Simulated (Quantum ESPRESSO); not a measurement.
# Monolayer GaS: surface electronic structure, part 5 of 9

Wanted: the bands by layer, the work function or ionisation potential, and valence spectra of monolayer GaS.

Quantum ESPRESSO 7.5; DFT, PBE, plane waves, ultrasoft GBRV pseudopotentials, scalar-relativistic (the session's first sound run).

So far, gap on the k-mesh (eV): step 2 (the crystal that the slab is cut from: self-consistent run) 1.58.

### 6. Self-consistent run

The self-consistent run comes first.

Input file scf.in:

```
&control
  calculation = 'scf'
  prefix = 'pes'
  outdir = './tmp'
  pseudo_dir = './pp'
  tprnfor = .true.
/
&system
  ibrav = 0
  nat = 4
  ntyp = 2
  ecutwfc = 40.0
  ecutrho = 200.0
  occupations = 'smearing'
  nbnd = 33
  smearing = 'fd'
  degauss = 0.00147
/
&electrons
  conv_thr = 4e-09
  mixing_beta = 0.3
  electron_maxstep = 120
  mixing_mode = 'local-TF'
/
ATOMIC_SPECIES
S 32.0600 s_pbe_v1.4.uspp.F.UPF
Ga 69.7230 ga_pbe_v1.4.uspp.F.UPF
CELL_PARAMETERS angstrom
 3.584067410 0.000000000 0.000000000
 -1.792033710 3.103893430 0.000000000
 0.000000000 0.000000000 19.650000000
ATOMIC_POSITIONS crystal
S 0.666666670 0.333333330 0.618352470
Ga 0.333333330 0.666666670 0.562423540
Ga 0.333333330 0.666666670 0.437576460
S 0.666666670 0.333333330 0.381647530
K_POINTS automatic
12 12 1 0 0 0
```

Started as:

```bash
$ OMP_NUM_THREADS=1 mpirun -n 8 pw.x -nk 8 -in scf.in > scf.out
```

The log of the run:

```text
[banner, memory and clock lines left out]
Program PWSCF v.7.5 starts

          URL

     Message from routine setup:
     using ibrav=0 with symmetry is DISCOURAGED, use correct ibrav instead

     G-vector sticks info

     bravais-lattice index     =            0
     lattice parameter (alat)  =       6.7729  a.u.
     unit-cell volume          =    1475.1702 (a.u.)^3
     number of atoms/cell      =            4
     number of atomic types    =            2
     number of electrons       =        50.00
     number of Kohn-Sham states=           33
     kinetic-energy cutoff     =      40.0000  Ry
     charge density cutoff     =     200.0000  Ry
     scf convergence threshold =      4.0E-09
     mixing beta               =       0.3000
     number of iterations used =            8  local-TF  mixing
     Exchange-correlation=  SLA  PW   PBX  PBC
                           (   1   4   3   4   0   0   0)

     celldm(1)=   6.772906  celldm(2)=   0.000000  celldm(3)=   0.000000
     celldm(4)=   0.000000  celldm(5)=   0.000000  celldm(6)=   0.000000

     crystal axes: (cart. coord. in units of alat)
               a(1) = (   1.000000   0.000000   0.000000 )
               a(2) = (  -0.500000   0.866025   0.000000 )
               a(3) = (   0.000000   0.000000   5.482598 )

     reciprocal axes: (cart. coord. in units 2 pi/alat)
               b(1) = (  1.000000  0.577350 -0.000000 )
               b(2) = (  0.000000  1.154701  0.000000 )
               b(3) = (  0.000000 -0.000000  0.182395 )

     PseudoPot. # 1 for S  read from file:
     ./pp/s_pbe_v1.4.uspp.F.UPF
     Pseudo is Ultrasoft + core correction, Zval =  6.0
     Generated by new atomic code, or converted to UPF format
     Using radial grid of  907 points,  6 beta functions with:
                l(1) =   0
                l(2) =   0
                l(3) =   1
                l(4) =   1
                l(5) =   2
                l(6) =   2
     Q(r) pseudized with  8 coefficients,  rinner =    1.300   1.300   1.300
                                                       1.300   1.300

     PseudoPot. # 2 for Ga read from file:
     ./pp/ga_pbe_v1.4.uspp.F.UPF
     Pseudo is Ultrasoft + core correction, Zval = 19.0
     Generated by new atomic code, or converted to UPF format
     Using radial grid of  871 points,  6 beta functions with:
                l(1) =   0
                l(2) =   0
                l(3) =   1
                l(4) =   1
                l(5) =   2
                l(6) =   2
     Q(r) pseudized with  8 coefficients,  rinner =    1.250   1.250   1.250
                                                       1.250   1.250

     atomic species   valence    mass     pseudopotential
     S                 6.00    32.06000     S ( 1.00)
     Ga               19.00    69.72300     Ga( 1.00)

     12 Sym. Ops. (no inversion) found

   Cartesian axes

     site n.     atom                  positions (alat units)
         1        S      tau(   1) = (   0.5000000   0.2886751   3.3901779  )
         2        Ga     tau(   2) = (  -0.0000000   0.5773503   3.0835420  )
         3        Ga     tau(   3) = (  -0.0000000   0.5773503   2.3990557  )
         4        S      tau(   4) = (   0.5000000   0.2886751   2.0924199  )

     number of k points=    19  Fermi-Dirac smearing, width (Ry)=  0.0015
                       cart. coord. in units 2pi/alat
        k(    1) = (   0.0000000   0.0000000   0.0000000), wk =   0.0138889
        k(    2) = (   0.0000000   0.0962250   0.0000000), wk =   0.0833333
        k(    3) = (   0.0000000   0.1924501   0.0000000), wk =   0.0833333
        k(    4) = (   0.0000000   0.2886751   0.0000000), wk =   0.0833333
        k(    5) = (   0.0000000   0.3849002   0.0000000), wk =   0.0833333
        k(    6) = (   0.0000000   0.4811252   0.0000000), wk =   0.0833333
        k(    7) = (   0.0000000  -0.5773503   0.0000000), wk =   0.0416667
        k(    8) = (   0.0833333   0.1443376   0.0000000), wk =   0.0833333
        k(    9) = (   0.0833333   0.2405626   0.0000000), wk =   0.1666667
        k(   10) = (   0.0833333   0.3367877   0.0000000), wk =   0.1666667
        k(   11) = (   0.0833333   0.4330127   0.0000000), wk =   0.1666667
        k(   12) = (   0.0833333   0.5292377   0.0000000), wk =   0.1666667
        k(   13) = (   0.1666667   0.2886751   0.0000000), wk =   0.0833333
        k(   14) = (   0.1666667   0.3849002   0.0000000), wk =   0.1666667
        k(   15) = (   0.1666667   0.4811252   0.0000000), wk =   0.1666667
        k(   16) = (   0.1666667   0.5773503   0.0000000), wk =   0.0833333
        k(   17) = (   0.2500000   0.4330127   0.0000000), wk =   0.0833333
        k(   18) = (   0.2500000   0.5292377   0.0000000), wk =   0.1666667
        k(   19) = (   0.3333333   0.5773503   0.0000000), wk =   0.0277778

     Dense  grid:    70463 G-vectors     FFT dimensions: (  32,  32, 180)

     Smooth grid:    50579 G-vectors     FFT dimensions: (  27,  27, 150)

     Initial potential from superposition of free atoms

     starting charge      47.9999, renormalised to      50.0000

     negative rho (up, down):  2.244E-03 0.000E+00
     Starting wfcs are   32 randomized atomic wfcs +    1 random wfcs

     per-process dynamical memory:    72.6 Mb

     Self-consistent Calculation

     iteration #  1     ecut=    40.00 Ry     beta= 0.30
     Davidson diagonalization with overlap
     ethr =  1.00E-02,  avg # of iterations =  7.9

     negative rho (up, down):  4.689E-03 0.000E+00

     total energy              =    -879.43597590 Ry
     estimated scf accuracy    <       9.37408151 Ry

     iteration #  2     ecut=    40.00 Ry     beta= 0.30
     Davidson diagonalization with overlap
     ethr =  1.00E-02,  avg # of iterations =  1.5

     negative rho (up, down):  9.823E-03 0.000E+00

     total energy              =    -878.78059104 Ry
     estimated scf accuracy    <       2.75857939 Ry

     iteration #  3     ecut=    40.00 Ry     beta= 0.30
     Davidson diagonalization with overlap
     ethr =  5.52E-03,  avg # of iterations =  2.0

     negative rho (up, down):  1.778E-02 0.000E+00

     total energy              =    -878.98689727 Ry
     estimated scf accuracy    <       0.30077405 Ry

     iteration #  4     ecut=    40.00 Ry     beta= 0.30
     Davidson diagonalization with overlap
     ethr =  6.02E-04,  avg # of iterations =  4.4

     negative rho (up, down):  2.195E-02 0.000E+00

     total energy              =    -879.02762062 Ry
     estimated scf accuracy    <       0.14399558 Ry

     iteration #  5     ecut=    40.00 Ry     beta= 0.30
[...]
ethr =  4.25E-05,  avg # of iterations =  2.3

     negative rho (up, down):  2.199E-02 0.000E+00

     total energy              =    -879.07093687 Ry
     estimated scf accuracy    <       0.00262855 Ry

     iteration #  8     ecut=    40.00 Ry     beta= 0.30
     Davidson diagonalization with overlap
     ethr =  5.26E-06,  avg # of iterations =  6.9

     negative rho (up, down):  1.304E-02 0.000E+00

     total energy              =    -879.06992317 Ry
     estimated scf accuracy    <       0.00143726 Ry

     iteration #  9     ecut=    40.00 Ry     beta= 0.30
     Davidson diagonalization with overlap
     ethr =  2.87E-06,  avg # of iterations =  8.2

     negative rho (up, down):  8.022E-03 0.000E+00

     total energy              =    -879.07020024 Ry
     estimated scf accuracy    <       0.00023409 Ry

     iteration # 10     ecut=    40.00 Ry     beta= 0.30
     Davidson diagonalization with overlap
     ethr =  4.68E-07,  avg # of iterations =  8.0

     negative rho (up, down):  2.079E-03 0.000E+00

     total energy              =    -879.06918873 Ry
     estimated scf accuracy    <       0.00172665 Ry

     iteration # 11     ecut=    40.00 Ry     beta= 0.30
     Davidson diagonalization with overlap
     ethr =  4.68E-07,  avg # of iterations =  9.1

     negative rho (up, down):  1.066E-03 0.000E+00

     total energy              =    -879.06978924 Ry
     estimated scf accuracy    <       0.00037105 Ry

     iteration # 12     ecut=    40.00 Ry     beta= 0.30
     Davidson diagonalization with overlap
     ethr =  4.68E-07,  avg # of iterations =  7.5

     negative rho (up, down):  4.416E-04 0.000E+00

     total energy              =    -879.06980986 Ry
     estimated scf accuracy    <       0.00003106 Ry

     iteration # 13     ecut=    40.00 Ry     beta= 0.30
     Davidson diagonalization with overlap
     ethr =  6.21E-08,  avg # of iterations =  6.6

     negative rho (up, down):  3.773E-04 0.000E+00

     total energy              =    -879.06981729 Ry
     estimated scf accuracy    <       0.00000035 Ry

     iteration # 14     ecut=    40.00 Ry     beta= 0.30
     Davidson diagonalization with overlap
     ethr =  6.96E-10,  avg # of iterations =  5.9

     negative rho (up, down):  3.433E-04 0.000E+00

     total energy              =    -879.06981465 Ry
     estimated scf accuracy    <       0.00000646 Ry

     iteration # 15     ecut=    40.00 Ry     beta= 0.30
     Davidson diagonalization with overlap
     ethr =  6.96E-10,  avg # of iterations =  3.0

     negative rho (up, down):  3.350E-04 0.000E+00

     total energy              =    -879.06981650 Ry
     estimated scf accuracy    <       0.00000028 Ry

     iteration # 16     ecut=    40.00 Ry     beta= 0.30
     Davidson diagonalization with overlap
     ethr =  5.67E-10,  avg # of iterations =  2.0

     negative rho (up, down):  3.331E-04 0.000E+00

     total energy              =    -879.06981656 Ry
     estimated scf accuracy    <       0.00000001 Ry

     iteration # 17     ecut=    40.00 Ry     beta= 0.30
     Davidson diagonalization with overlap
     ethr =  2.18E-11,  avg # of iterations =  2.0

     negative rho (up, down):  3.275E-04 0.000E+00

     End of self-consistent calculation

          k = 0.0000 0.0000 0.0000 (  6279 PWs)   bands (ev):

   -94.8957 -94.8957 -94.8944 -94.8944 -94.8574 -94.8433 -15.5188 -15.3796
   -15.3796 -15.3206 -15.3206 -15.2968 -15.2968 -15.2482 -15.1488 -15.1488
   -14.6783 -14.3626  -7.3558  -4.6538  -2.1202  -2.1202  -2.0256  -2.0256
    -1.4600   1.3064   2.3814   4.1032   4.1032   4.4514   4.5276   5.3162
     5.5229

          k = 0.0000 0.0962 0.0000 (  6259 PWs)   bands (ev):

   -94.8957 -94.8957 -94.8944 -94.8944 -94.8573 -94.8432 -15.5239 -15.4025
   -15.3775 -15.3727 -15.3162 -15.2989 -15.2947 -15.2170 -15.1493 -15.1390
   -14.5778 -14.2810  -7.3026  -4.6444  -2.6298  -2.5090  -2.2330  -2.1256
    -1.3925   1.7012   2.7633   3.7577   4.2362   4.5764   4.5792   5.1399
     5.6227

          k = 0.0000 0.1925 0.0000 (  6266 PWs)   bands (ev):

   -94.8958 -94.8957 -94.8946 -94.8944 -94.8574 -94.8431 -15.5474 -15.4461
   -15.4350 -15.3728 -15.3046 -15.3041 -15.2878 -15.2004 -15.1506 -15.1091
   -14.3108 -14.0494  -7.1770  -4.7466  -3.6079  -3.3369  -2.5147  -2.3782
    -1.3548   2.2414   2.6087   3.9992   4.4606   4.5133   4.8732   5.1154
     5.8679

          k = 0.0000 0.2887 0.0000 (  6306 PWs)   bands (ev):

   -94.8959 -94.8958 -94.8949 -94.8946 -94.8575 -94.8431 -15.5894 -15.5083
   -15.4457 -15.3690 -15.3125 -15.2876 -15.2757 -15.2009 -15.1523 -15.0766
   -13.9299 -13.7052  -7.1224  -5.3814  -4.4688  -3.6261  -2.8525  -2.6848
    -1.4464   1.9097   2.2516   4.2354   4.2714   4.6993   5.3499   5.3860
     6.3239

          k = 0.0000 0.3849 0.0000 (  6304 PWs)   bands (ev):

[...]
6.9048

          k = 0.0000 0.4811 0.0000 (  6330 PWs)   bands (ev):

[...]
7.5036

          k = 0.0000-0.5774 0.0000 (  6342 PWs)   bands (ev):

[...]
7.7457

          k = 0.0833 0.1443 0.0000 (  6269 PWs)   bands (ev):

[...]
5.8006

          k = 0.0833 0.2406 0.0000 (  6291 PWs)   bands (ev):

[...]
5.8451

          k = 0.0833 0.3368 0.0000 (  6299 PWs)   bands (ev):

[...]
6.7394

          k = 0.0833 0.4330 0.0000 (  6305 PWs)   bands (ev):

[...]
7.3255

          k = 0.0833 0.5292 0.0000 (  6322 PWs)   bands (ev):

[...]
7.3890

          k = 0.1667 0.2887 0.0000 (  6297 PWs)   bands (ev):

[...]
6.0588

          k = 0.1667 0.3849 0.0000 (  6291 PWs)   bands (ev):

[...]
6.6703

          k = 0.1667 0.4811 0.0000 (  6297 PWs)   bands (ev):

[...]
7.0541

          k = 0.1667 0.5774 0.0000 (  6318 PWs)   bands (ev):

[...]
8.0006

          k = 0.2500 0.4330 0.0000 (  6297 PWs)   bands (ev):

[...]
7.0010

          k = 0.2500 0.5292 0.0000 (  6315 PWs)   bands (ev):

   -94.8961 -94.8958 -94.8950 -94.8948 -94.8575 -94.8431 -15.6591 -15.5919
   -15.4397 -15.3857 -15.3069 -15.2668 -15.2639 -15.1916 -15.1694 -15.0285
   -12.7692 -12.6603  -7.8657  -7.0005  -5.1912  -4.7870  -3.7351  -2.9495
    -2.5172   1.5611   2.4628   3.6167   4.5506   5.4519   6.3447   7.2639
     7.4804

          k = 0.3333 0.5774 0.0000 (  6333 PWs)   bands (ev):

   -94.8960 -94.8960 -94.8950 -94.8950 -94.8575 -94.8431 -15.6602 -15.5944
   -15.4390 -15.3887 -15.3017 -15.2718 -15.2639 -15.1854 -15.1754 -15.0271
   -12.6878 -12.5885  -7.8703  -7.0009  -5.4436  -5.0542  -3.5173  -2.8952
    -2.6827   1.4002   2.5437   3.6483   4.4379   6.0090   6.9813   7.4278
     7.5417

     the Fermi energy is     0.1305 ev

!    total energy              =    -879.06981654 Ry
     estimated scf accuracy    <          4.2E-10 Ry
     smearing contrib. (-TS)   =       0.00000000 Ry
     internal energy E=F+TS    =    -879.06981654 Ry

     The total energy is F=E-TS. E is the sum of the following terms:
     one-electron contribution =   -3258.19463996 Ry
     hartree contribution      =    1631.61292724 Ry
     xc contribution           =    -113.99368492 Ry
     ewald contribution        =     861.50558109 Ry

     convergence has been achieved in  17 iterations

     negative rho (up, down):  3.275E-04 0.000E+00

     Forces acting on atoms (cartesian axes, Ry/au):

     atom    1 type  1   force =     0.00000000    0.00000000    0.00252273
     atom    2 type  2   force =     0.00000000    0.00000000    0.00169654
     atom    3 type  2   force =     0.00000000    0.00000000   -0.00169654
     atom    4 type  1   force =     0.00000000    0.00000000   -0.00252273

     Total force =     0.004299     Total SCF correction =     0.000248

     XML data file, charge density, pseudopotentials, collected wavefunctions

                                        0.00s GPU  (     265 calls)
```

Elapsed: 25 s, on 8 MPI ranks of Arm Neoverse V2, shared host; 3.3 min of CPU time.

This step gave:

```yaml
free_energy: -11960.3542 eV
fermi_energy: 0.1305 eV
gap_on_the_k_mesh: 2.569 eV
```

### 7. Planar potential and vacuum level

pp.x writes the bare plus Hartree potential and average.x takes its planar mean, whose flat part in the vacuum is the vacuum level.

Input file pp.in:

```
&inputpp
  prefix = 'pes'
  outdir = './tmp'
  filplot = 'v.dat'
  plot_num = 11
/
```

Input file average.in:

```
1
v.dat
1.0
400
3
3.779
```

Started as:

```bash
$ OMP_NUM_THREADS=1 pp.x -in pp.in > pp.out
$ OMP_NUM_THREADS=1 average.x < average.in > average.out
```

The log of the run:

```text
[banner, memory and clock lines left out]
Program POST-PROC v.7.5 starts

          URL

     ./tmp/pes.save/

     IMPORTANT: XC functional enforced from input :
     Exchange-correlation= PBE
                           (   1   4   3   4   0   0   0)
     Any further DFT definition will be discarded
     Please, verify this is what you really want

     G-vector sticks info

     negative rho (up, down):  3.275E-04 0.000E+00

     Calling punch_plot, plot_num =  11
     Writing data to file  v.dat
     Message from routine chdens:
     namelist plot not found or invalid, exiting
```

Run time: 1.9 s. Hardware: 1 MPI rank.

This step gave:

* ionisation potential, upper face: 6.286 eV
* upper vacuum level less the lowest empty level (Kohn–Sham affinity): 3.716 eV
* ionisation potential, lower face: 6.286 eV

From the valence-band maximum. Table of planar mean, electrostatic potential by z:

z (Å), planar mean, electrostatic potential (eV) and a bar from the least value:
```
      0.0        6.3 ##############################
      0.5        6.3 ##############################
      1.0        6.3 ##############################
      1.5        6.3 ##############################
      2.0        6.3 ##############################
      2.5        6.3 ##############################
      3.0        6.3 ##############################
      3.5        6.3 ##############################
      4.0        6.3 ##############################
      4.5        6.3 ##############################
      5.0        6.3 ##############################
      5.5        6.2 ##############################
      6.0        5.9 #############################
      6.5        4.4 ###########################
      7.0       -2.1 ###############
      7.5      -10.3 
      8.0       -8.5 ###
      8.5       -8.5 ###
      9.0       -4.9 ##########
      9.5        1.7 ######################
     10.0        2.5 #######################
     10.5       -2.6 ##############
     11.0       -8.2 ####
     11.5       -8.1 ####
     12.0      -10.4 
     12.5       -5.4 #########
     13.0        3.3 #########################
     13.5        5.7 #############################
     14.0        6.2 ##############################
     14.5        6.3 ##############################
     15.0        6.3 ##############################
     15.5        6.3 ##############################
     16.0        6.3 ##############################
     16.5        6.3 ##############################
     17.0        6.3 ##############################
     17.5        6.3 ##############################
     18.0        6.3 ##############################
     18.5        6.3 ##############################
     19.0        6.3 ##############################
     19.5        6.3 ##############################
```

(Continued in part 6 of 9.)

[Logs are printed without paths, hosts, clocks, repeated set-up lines and the standing remarks that a program may print on its own settings, such as how far it seeks lower states.]

[Hosts, paths, dates, database ids (printed as entryN), source tags and the programs' standing remarks are cut or masked in the printed files.]

[Maps of the electrostatic potential energy from the unnamed code leave out the sawtooth potential of an applied field or a dipole correction, so their vacuum need not be flat; work functions include it.]
